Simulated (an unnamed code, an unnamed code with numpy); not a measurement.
Records of electronic-structure calculations.

## SiO2 (Cristobalite): band edges, effective masses and transport

Symmetry: P4_12_12, No. 92, tetragonal system. Conventional cell: a = 5.029 Å, b = 5.029 Å, c = 7.010 Å, α = 90.00°, β = 90.00°, γ = 90.00°. Nearest to Si lie 4 O at 1.62 Å. Nearest to O lie 2 Si at 1.62 Å. Farther neighbours and most contacts between anions are not listed.

```yaml
method: DFT PBEsol, scalar-relativistic, plane waves, PAW; PAW set soft_1
program: the unnamed code and the unnamed code with numpy post-processing
settings_of_one_run: cutoff 600 eV, 4×4×4 k-mesh, fixed occupations, PAW set soft 1
cost: 5 runs, 2.7 min in all on 4 threads of Arm Neoverse V1, shared host (the runs of this entry)
notes: The database entry behind the starting cell lists a temperature of 340 K. At 300 K and 1e18 cm⁻³ the holes give a Lorenz number of 2.62e-8 V²/K², against 1.86e-8 for one parabolic band: non-parabolic or further bands raise it, and so does an edge that the interpolation resolves poorly, so the value is rough. Semilocal functionals usually give gaps that are too small, and light masses that are too light along with them.
gap: 5.574 eV, direct
valence_band_maximum: Γ
conduction_band_minimum: Γ
electron_masses_m: 0.538, 0.539, 0.539
hole_masses_m: 1.65, 1.9, 1.9
seebeck_coefficient_at_300_k_n_type_1e19_cm_minus3_x_y_z: -213, -213, -201 µV/K
seebeck_coefficient_at_300_k_p_type_1e19_cm_minus3_x_y_z: 408, 408, 432 µV/K
```

SiO2 (Cristobalite) has a direct gap of 5.57 eV at this level, from Γ to Γ, with conductivity masses of 0.54 mₑ (from the curvature) for electrons and 1.8 mₑ for holes. The conduction valley is nearly isotropic.

[Launcher and loader lines and one remark on files are left out of these logs.]

[Logs are printed without paths, hosts, clocks, repeated set-up lines and the standing remarks that a program may print on its own settings, such as how far it seeks lower states.]

[Hosts, paths, dates, database ids (printed as entryN), source tags and the programs' standing remarks are cut or masked in the printed files.]
